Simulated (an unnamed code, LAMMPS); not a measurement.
**A ladder of settings on free surface of ionic liquid triethylsulfonium formate with water at 260 K (81 atoms)**

Aim: see how far forces, energy and gap of free surface of ionic liquid triethylsulfonium formate with water at 260 K (81 atoms) move when the settings change, and what each change costs. A setting counts as converged where the r.m.s. difference of forces stays under 1 % of the r.m.s. force.

Main program and level: unnamed code; Kohn-Sham DFT, PBE+D4, PAW (set soft_2), plane waves.

**1. The structure**

The cell holds 81 atoms: 21 C, 3 S, 50 H and 7 O. Cell: a = 8.391 Å, b = 8.391 Å, c = 21.104 Å, α = 90.0°, β = 90.0°, γ = 90.0°. 3 triethylsulfonium, 3 formate, 1 H2O placed at random, at 1.08 g/cm³, as a film with 10 Å of vacuum; overlaps pushed apart, then 10 ps at 340 K with MMFF94 bonds, angles, torsions, charges and radii (Halgren, J. Comput. Chem. 17, 490 (1996)) in harmonic and 12-6 forms; SPC/E water (Berendsen, Grigera and Straatsma, J. Phys. Chem. 91, 6269 (1987)); charges of ions scaled by 0.8. Snapshot after 30 ps at 260 K and fixed volume. Vacuum lies along c.

Before any run, some limits are plain. The network of contacts between molecules at the start is that of the classical potential that made the cell, and needn't be the one that DFT or experiment would give. Beside vacuum, support functions can miss their usual error bounds without a warning. Only the Γ point is sampled, in a cell whose shortest periodic width is 8 Å.

**2. How the cell was made**

A classical potential supplies the starting structure, since it reaches far longer times than DFT.

This step: classical MD, MMFF94 bonds, angles, torsions, charges and radii (Halgren, J. Comput. Chem. 17, 490 (1996)) in harmonic and 12-6 forms; SPC/E water (Berendsen, Grigera and Straatsma, J. Phys. Chem. 91, 6269 (1987)); charges of ions scaled by 0.8 (LAMMPS 22 Jul 2025 - Update 4).

in.lmp

```
# free surface of ionic liquid triethylsulfonium formate with water
units real
atom_style full
boundary p p p
bond_style harmonic
angle_style harmonic
dihedral_style opls
improper_style harmonic
special_bonds lj 0 0 0.5 coul 0 0 0.75
read_data data.lmp
neigh_modify delay 0 every 1 check yes one 4000
comm_modify cutoff 12.0
timestep 0.5
thermo_style custom step time temp pe press density
thermo_modify norm yes
# push overlapping molecules apart
pair_style soft 2.6
pair_coeff * * 0.0
variable a equal ramp(1,60)
fix ad all adapt 1 pair soft a * * v_a
velocity all create 340 229674 mom yes dist gaussian
fix lim all nve/limit 0.03
fix lan all langevin 340 340 50 229675 zero yes
thermo 1000
run 3000 post no
unfix ad
pair_style lj/cut/coul/long 7.6
pair_modify mix arithmetic
pair_coeff 1 1 0.0678 3.3680   # C
pair_coeff 2 2 0.2681 3.6400   # S
pair_coeff 3 3 0.0216 2.5400   # H
pair_coeff 4 4 0.0763 3.0960   # O
pair_coeff 5 5 0.0678 3.4070   # C
pair_coeff 6 6 0.1553 3.1660   # O
# [... 20 lines left out ...]
compute msd all msd com yes
thermo 7500
fix md all nvt temp 260 260 100
run 30000 post no
print "== T260: mean square displacement over the hold $(c_msd[4]:%.2f) A^2"
unfix md
uncompute msd
write_dump all custom T260.dump id type xs ys zs modify sort id
```

Command:

```
> lmp -in in.lmp -log none -nocite
```

Numbers of over 12 decimals in the logs are rounded to 6 here.

Log:

```text
LAMMPS (22 Jul 2025 - Update 4)
Reading data file ...
  orthogonal box = (0 0 0) to (8.39065 8.39065 21.10407)
  81 atoms
  orthogonal box = (0 0 0) to (8.39065 8.39065 21.10407)
  74 bonds
  127 angles
  135 dihedrals
  3 impropers
WARNING: Bond/angle/dihedral extent > half of periodic box length
   Step          Time           Temp          PotEng         Press         Density
         0   0              340            0.14960813     2545.3904      0.57088143
      1000   500            349.70644      1.0064297      5757.6101      0.57088143
      2000   1000           365.34017      1.1688046      3429.2438      0.57088143
      3000   1500           304.42192      1.1402764      4123.6567      0.57088143
WARNING: Bond/angle/dihedral extent > half of periodic box length
3000 steps with 81 atoms
PPPM initialization ...
WARNING: System is not charge neutral, net charge = 3e-05
  G vector (1/distance) = 0.32254385
  grid = 5 5 10
  estimated relative force accuracy = 5.489803e-05
WARNING: Bond/angle/dihedral extent > half of periodic box length
   Step          Time           Temp          PotEng         Press         Density
[... 18 lines left out ...]
2000 steps with 81 atoms
WARNING: Bond/angle/dihedral extent > half of periodic box length
   Step          Time           Temp          PotEng         Press         Density
      2000   1000           360.06339     -0.65948243     9206.0592      0.57088143
[... 5 lines left out ...]
WARNING: Bond/angle/dihedral extent > half of periodic box length
10000 steps with 81 atoms
WARNING: Bond/angle/dihedral extent > half of periodic box length
   Step          Time           Temp          PotEng         Press         Density
[... 4 lines left out ...]
WARNING: Bond/angle/dihedral extent > half of periodic box length
5000 steps with 81 atoms
WARNING: Bond/angle/dihedral extent > half of periodic box length
   Step          Time           Temp          PotEng         Press         Density
[... 2 lines left out ...]
     30000   29000          280.63057     -1.3126019     -646.93625      0.57088143
     37500   36500          231.64153     -1.2965534      3686.9144      0.57088143
     45000   44000          249.6714      -1.3413077     -977.03296      0.57088143
     47000   46000          255.77701     -1.3043983     -243.49278      0.57088143
WARNING: Bond/angle/dihedral extent > half of periodic box length
30000 steps with 81 atoms
== T260: mean square displacement over the hold 27.45 A^2
```

The input also reads data.lmp (atoms, bonds and types; not printed here).

**3. Plane-wave single point**

The first run fixes the reference, at a cutoff of 420 eV.

input.yaml

```yaml
crystal:
  lattice:
    - [8.39065, 0.0, 0.0]
    - [0.0, 8.39065, 0.0]
    - [0.0, 0.0, 21.10407]
  atoms:
    - { symbol: C, position: [0.17091, 0.86539, 0.5269] }
    - { symbol: C, position: [0.0243, 0.8116, 0.49962] }
    - { symbol: S, position: [0.90165, 0.68276, 0.55077] }
    - { symbol: C, position: [0.74122, 0.65703, 0.49848] }
    - { symbol: C, position: [0.63009, 0.79872, 0.49173] }
    - { symbol: C, position: [0.00659, 0.50355, 0.5314] }
    - { symbol: C, position: [0.10334, 0.44642, 0.5896] }
    - { symbol: H, position: [0.25771, 0.77194, 0.51831] }
    - { symbol: H, position: [0.22074, 0.96794, 0.50227] }
    - { symbol: H, position: [0.15758, 0.89035, 0.57831] }
    - { symbol: H, position: [0.94983, 0.9113, 0.48871] }
    - { symbol: H, position: [0.0452, 0.75185, 0.45519] }
    - { symbol: H, position: [0.67699, 0.55266, 0.50783] }
    - { symbol: H, position: [0.79389, 0.63486, 0.45414] }
    - { symbol: H, position: [0.56346, 0.81604, 0.53754] }
    - { symbol: H, position: [0.54477, 0.76485, 0.45458] }
    - { symbol: H, position: [0.68859, 0.90564, 0.47573] }
    - { symbol: H, position: [0.91192, 0.41024, 0.51992] }
    - { symbol: H, position: [0.08232, 0.51559, 0.48956] }
    - { symbol: H, position: [0.01632, 0.40661, 0.62734] }
    - { symbol: H, position: [0.1727, 0.5439, 0.60967] }
    - { symbol: H, position: [0.18337, 0.33465, 0.58243] }
    - { symbol: C, position: [0.42596, 0.99631, 0.25518] }
    - { symbol: C, position: [0.49972, 0.86166, 0.2921] }
    - { symbol: S, position: [0.39599, 0.68435, 0.26643] }
    - { symbol: C, position: [0.23175, 0.70634, 0.32301] }
    - { symbol: C, position: [0.11674, 0.56545, 0.31975] }
    - { symbol: C, position: [0.51012, 0.55252, 0.31851] }
    - { symbol: C, position: [0.6594, 0.49698, 0.27946] }
    - { symbol: H, position: [0.45644, 0.97428, 0.20572] }
    - { symbol: H, position: [0.48022, 0.11196, 0.27354] }
    - { symbol: H, position: [0.30128, 0.00229, 0.26189] }
    - { symbol: H, position: [0.48411, 0.88459, 0.34501] }
    - { symbol: H, position: [0.62385, 0.83848, 0.2768] }
    - { symbol: H, position: [0.27156, 0.71891, 0.3727] }
    - { symbol: H, position: [0.15912, 0.80264, 0.30814] }
    - { symbol: H, position: [0.17588, 0.44798, 0.32446] }
    - { symbol: H, position: [0.02069, 0.57822, 0.35354] }
    - { symbol: H, position: [0.06874, 0.55675, 0.27159] }
    - { symbol: H, position: [0.53981, 0.61428, 0.3655] }
    - { symbol: H, position: [0.44101, 0.44577, 0.33088] }
    - { symbol: H, position: [0.72953, 0.59279, 0.26294] }
    - { symbol: H, position: [0.7417, 0.42423, 0.31082] }
    - { symbol: H, position: [0.61299, 0.44444, 0.23436] }
    - { symbol: C, position: [0.7917, 0.04963, 0.77196] }
    - { symbol: C, position: [0.78906, 0.89586, 0.73622] }
    - { symbol: S, position: [0.672, 0.75065, 0.77796] }
    - { symbol: C, position: [0.48411, 0.82603, 0.741] }
    - { symbol: C, position: [0.34725, 0.72222, 0.75523] }
    - { symbol: C, position: [0.69265, 0.59086, 0.72263] }
    - { symbol: C, position: [0.84814, 0.5108, 0.72983] }
    - { symbol: H, position: [0.67208, 0.0911, 0.77823] }
    - { symbol: H, position: [0.86304, 0.13433, 0.74628] }
    - { symbol: H, position: [0.83923, 0.02951, 0.82037] }
    - { symbol: H, position: [0.74822, 0.90883, 0.68492] }
    - { symbol: H, position: [0.9122, 0.84544, 0.73167] }
    - { symbol: H, position: [0.4594, 0.94895, 0.75987] }
    - { symbol: H, position: [0.49691, 0.82063, 0.68738] }
    - { symbol: H, position: [0.22995, 0.78263, 0.74134] }
    - { symbol: H, position: [0.35635, 0.61974, 0.7265] }
    - { symbol: H, position: [0.34332, 0.67637, 0.80414] }
    - { symbol: H, position: [0.67767, 0.64733, 0.67588] }
    - { symbol: H, position: [0.60096, 0.49696, 0.73227] }
    - { symbol: H, position: [0.85714, 0.45815, 0.7776] }
    - { symbol: H, position: [0.94803, 0.57948, 0.71628] }
    - { symbol: H, position: [0.82718, 0.40889, 0.69887] }
    - { symbol: O, position: [0.0202, 0.00013, 0.38025] }
    - { symbol: C, position: [0.87608, 0.95045, 0.37009] }
    - { symbol: O, position: [0.82111, 0.81084, 0.36983] }
    - { symbol: H, position: [0.77966, 0.03909, 0.36835] }
    - { symbol: O, position: [0.17599, 0.13381, 0.73375] }
    - { symbol: C, position: [0.27609, 0.24685, 0.72825] }
    - { symbol: O, position: [0.42362, 0.2438, 0.71964] }
    - { symbol: H, position: [0.22345, 0.3844, 0.73938] }
    - { symbol: O, position: [0.43617, 0.28007, 0.5171] }
    - { symbol: C, position: [0.4399, 0.34826, 0.46525] }
    - { symbol: O, position: [0.41047, 0.49215, 0.45516] }
    - { symbol: H, position: [0.45324, 0.27128, 0.4212] }
    - { symbol: O, position: [0.44002, 0.09296, 0.61852] }
    - { symbol: H, position: [0.45866, 0.15169, 0.65908] }
    - { symbol: H, position: [0.45888, 0.16627, 0.58192] }
kpoints:
  mp_grid: { grid: [1, 1, 1] }
hamiltonian:
  xc: pbe
  dispersion: d4
scf:
  occupations: { method: fixed }
output:
  forces: true
  populations: true
  dos:
    method: { smearing: { sigma: 0.15 } }
    de: 0.1
    projected: { site_lists: { C: [C], H: [H], O: [O], S: [S] } }
  eigenvalues: true
  write_density: true
  write_potential: true
  volumetric_format: npy
  elf: true
```

Command:

```
> dft run input.yaml --threads 4 --pin off --max-ram 8192MiB --backend cpu --events-out ev --progress --plain --runs-dir out
```

Log:

```text
Engine: dft, aarch64-unknown-linux-gnu
Pseudopotentials: kind: paw
Pseudopotential: C, paw, valence charge 4, recommended cutoff 420 eV (normal), C.paw
Pseudopotential: S, paw, valence charge 6, recommended cutoff 420 eV (normal), S.paw
Pseudopotential: H, paw, valence charge 1, recommended cutoff 420 eV (normal), H.paw
Pseudopotential: O, paw, valence charge 6, recommended cutoff 420 eV (normal), O.paw
Functional definition: PBE
  parameter kappa = 0.804
  parameter beta = 0.066725
  exchange = pbe_x(kappa = kappa, mu = beta*pi^2/3)
  correlation = pbe_c(beta = beta)
Crystal: 81 atoms, lattice volume = 1485.790 Å³
Basis set: ecut = 420 eV, 28931 PW (Γ), exchange–correlation on 120×120×288 points (8 copies of the dense FFT grid, shifted against one another)
Bands: 178, of which v1, the nominal top of the filled ones, is band 97 counted from 1 (96 counted from 0)
Symmetry: 1 space group operations
Space group: P1 (ITA 1), of the structure as read, at distance tolerance 1.1e-4 Å
k-points: 1
Non-local potential: C, projectors of the file, l = 0: 2, l = 1: 2, l = 2: 1
Non-local potential: S, projectors of the file, l = 0: 2, l = 1: 2, l = 2: 2
Non-local potential: H, projectors of the file, l = 0: 2, l = 1: 1
Non-local potential: O, projectors of the file, l = 0: 2, l = 1: 2, l = 2: 1
PAW form: soft (Blöchl's): semilocal exchange-correlation on the pseudo side does not see the compensation charge
PAW one-centre angular grid: C, 110 points (default); XC on 64 Gauss nodes
PAW one-centre angular grid: S, 110 points (default); XC on 64 Gauss nodes
PAW one-centre angular grid: H, 110 points (default); XC on 64 Gauss nodes
PAW one-centre angular grid: O, 110 points (default); XC on 64 Gauss nodes
Initial density: superposition of atomic densities (neutral atoms: chi_scale 0, normalization atom), corrected by the library's trained network
Initial wavefunctions: pseudopotential atomic-orbital guess
Functional: x = pbe(κ = 0.804, μ = 0.219515), c = pbe(β = 0.066725)
SCF iter   1: F=—  HF=-12747.254911 eV  |F-HF|=—  |Δ(HF+E_count)|=         —  Δρ=5.29e-3  dr2=1.29e0  ethr=1.77e-3  ⟨swp⟩=5.0  Hψ=657  notcnv=0  defer=76
preconditioner: auto → Resta (q_TF=auto, 1.943 Å⁻¹)  ε∞=1.9  [insulator: Δε(μ)=3.262 eV  Ē_g=13.775 eV  n_scr=200 (ndim 8)  ℏωp=13.1 eV  f_vac=0.494  ε∞_Penn≈1.9  vacuum switching on, ρ_ref=1.4e-2 e/Å³]
SCF iter   2: F=—  HF=-12746.825547 eV  |F-HF|=—  |Δ(HF+E_count)|=   4.29e-1  Δρ=3.49e-3  dr2=2.02e-1  ethr=6.63e-4  ⟨swp⟩=2.0  Hψ=235  notcnv=0  defer=78
SCF iter   3: F=—  HF=-12746.783605 eV  |F-HF|=—  |Δ(HF+E_count)|=   4.19e-2  Δρ=1.86e-3  dr2=6.55e-2  ethr=1.04e-4  ⟨swp⟩=2.0  Hψ=302  notcnv=0  defer=79
SCF iter   4: F=—  HF=-12746.774101 eV  |F-HF|=—  |Δ(HF+E_count)|=   9.50e-3  Δρ=1.21e-3  dr2=2.13e-2  ethr=3.38e-5  ⟨swp⟩=3.0  Hψ=203  notcnv=0  defer=79
SCF iter   5: F=—  HF=-12746.771130 eV  |F-HF|=—  |Δ(HF+E_count)|=   2.97e-3  Δρ=3.76e-4  dr2=1.69e-3  ethr=1.10e-5  ⟨swp⟩=2.0  Hψ=302  notcnv=0  defer=79
SCF iter   6: F=—  HF=-12746.771063 eV  |F-HF|=—  |Δ(HF+E_count)|=   6.72e-5  Δρ=1.20e-4  dr2=1.46e-4  ethr=8.73e-7  ⟨swp⟩=2.0  Hψ=202  notcnv=0  defer=76
SCF iter   7: F=—  HF=-12746.771131 eV  |F-HF|=—  |Δ(HF+E_count)|=   6.75e-5  Δρ=5.41e-5  dr2=3.66e-5  ethr=7.53e-8  ⟨swp⟩=2.0  Hψ=201  notcnv=0  defer=75
SCF iter   8: F=—  HF=-12746.771603 eV  |F-HF|=—  |Δ(HF+E_count)|=   4.72e-4  Δρ=1.89e-5  dr2=3.90e-6  ethr=1.89e-8  ⟨swp⟩=2.0  Hψ=202  notcnv=0  defer=73
SCF iter   9: F=—  HF=-12746.771604 eV  |F-HF|=—  |Δ(HF+E_count)|=   1.59e-6  Δρ=6.25e-6  dr2=3.45e-7  ethr=2.01e-9  ⟨swp⟩=2.0  Hψ=202  notcnv=0  defer=73
SCF iter  10: F=-12746.771605 eV  HF=-12746.771605 eV  |F-HF|=2.42e-8  |Δ(HF+E_count)|=   3.01e-7  Δρ=1.93e-6  dr2=3.36e-8  ethr=5.15e-11  ⟨swp⟩=25.0  Hψ=1864  notcnv=0
SCF 1 converged in 10 iterations: F = -12746.771605 eV  dr2 = 3.36e-8
  greatest PAW one-centre occupation: 0.873 electrons in one spin orbital (limit 2), on the O atom at site 74 (counted from 0), in its partial waves of l = 0
WARN: The output density's exchange-correlation potential varies sharply where the density is thin. Do not read a vacuum level from v_tot or v_xc, or from such a field of the output density. On a cell that repeats whose density bears no net charge and no dipole along the vacuum's axis use v_es (v_loc + v_h of the components); [...]
SCF converged after 10 iterations
Free energy (F): -12746.771605 eV
Harris-Foulkes:  -12746.771605 eV  (|F-HF|=2.42e-8)
Internal energy: -12746.771605 eV  (E = F + TS)
E sigma→0 (E₀):  -12746.771605 eV
Fermi energy:    -1.469798 eV
--- Per-component energies (eV) ---
  E_band       = -1802.496304
  E_kinetic    = 4148.002622
  E_local      = -39566.886821  (includes V_loc(G=0)·N_el)
  E_nonlocal   = 1077.549888
  E_hartree    = 17863.807138
  E_xc         = -2262.721674
  E_vxc        = -2744.083105  (∫ρ·V_xc dr)
  E_paw        = -5023.344719  (= ΣΔE_a)
  E_vpaw       = -444.643412  (= ΣTr[D̂ρ^β])
  E_aug_tail   = -0.050084  (compensation charges beyond the density's cutoff)
  E_ewald      = 11020.009607
  E_disp       = -3.137561  (pairwise vdW)
  E_smearing   = -0.000000  (= −TS)
  E_closure    = 0.000000  (closes the sum)
  Σ components = -12746.771605   (vs F -12746.771605, Δ=0.00e0)
--- Forces (eV/Å), atoms counted from 1 ---
  atom   1  C      1.98604387    -0.01336952     1.63964829
  atom   2  C     -1.81955528     0.40094755    -0.54936794
  atom   3  S      1.02807557     0.16097679    -0.66995611
  atom   4  C     -0.80993608     1.61224472    -0.56405298
  atom   5  C     -0.85732693    -0.58477355     1.15311508
  atom   6  C      0.01094721    -2.76049130     0.90230798
  atom   7  C     -0.43319610    -1.73428327     0.54210472
  atom   8  H      0.66892947    -0.34258311     0.56084819
  atom   9  H     -0.22112583     0.45223422     0.01552351
  atom  10  H      0.50874193     0.21162414    -0.40753354
  atom  11  H     -0.84970140     0.62533893    -0.11572980
  atom  12  H     -0.42672420    -0.55543429    -0.45365912
  atom  13  H     -0.99565755    -1.49510764     1.03219448
  atom  14  H      0.91454322    -0.13643740    -1.57600903
[...]
atom  80  H     -0.26002766    -0.15903003    -0.66590641
  atom  81  H     -0.21299287    -0.48550531     0.69732285
  max |Σ_I F_I| component: 7.61e-5 eV/Å
--- Band table (eV) ---
  k-point 0: bands = ["-21.9265", "-21.8737", "-21.7134", "-20.0363", [... 162 levels ...], "6.7787", "6.8277", "6.8560", "6.9253", "6.9627", "6.9900", "7.0575", "7.1217", "7.2212", "7.2315", "7.2809", "7.3527"]
--- Löwdin populations: 81 sites ---
  site symbol       q [e]
     0      C      4.4589
     1      C      4.3183
     2      S      5.2104
[...]
80      H      0.6190
  spilling = 0.014722 (of n_electrons = 194.000000)
```

The job ended after 11 s (4 threads of Arm Neoverse V2, shared host; peak memory 1.2 GiB).

The program notes that the exchange-correlation potential is rough where the density is thin.

Numbers from this run:

* free energy: -12746.7716 eV
* free energy per atom: -157.3676 eV/atom
* SCF cycles: 10
* r.m.s. force component: 0.8283 eV/Å
* longest force: 3.013 eV/Å
* Fermi energy: -1.47 eV
* gap (highest filled to lowest empty level): 2.114 eV
* spilling of the projection: 0.01472

The r.m.s. force component of 0.83 eV/Å sets the scale for the differences below.

(Part 1 of 4 ends here.)

[Logs are printed without paths, hosts, clocks, repeated set-up lines and the standing remarks that a program may print on its own settings, such as how far it seeks lower states.]

[Hosts, paths, dates, database ids (printed as entryN), source tags and the programs' standing remarks are cut or masked in the printed files.]

[The MMFF94 radii named for the starting cell were scaled by 0.96; in molecules described by MMFF94, hydrogen bound to N, O or S took a small fixed 12-6 site in their place.]
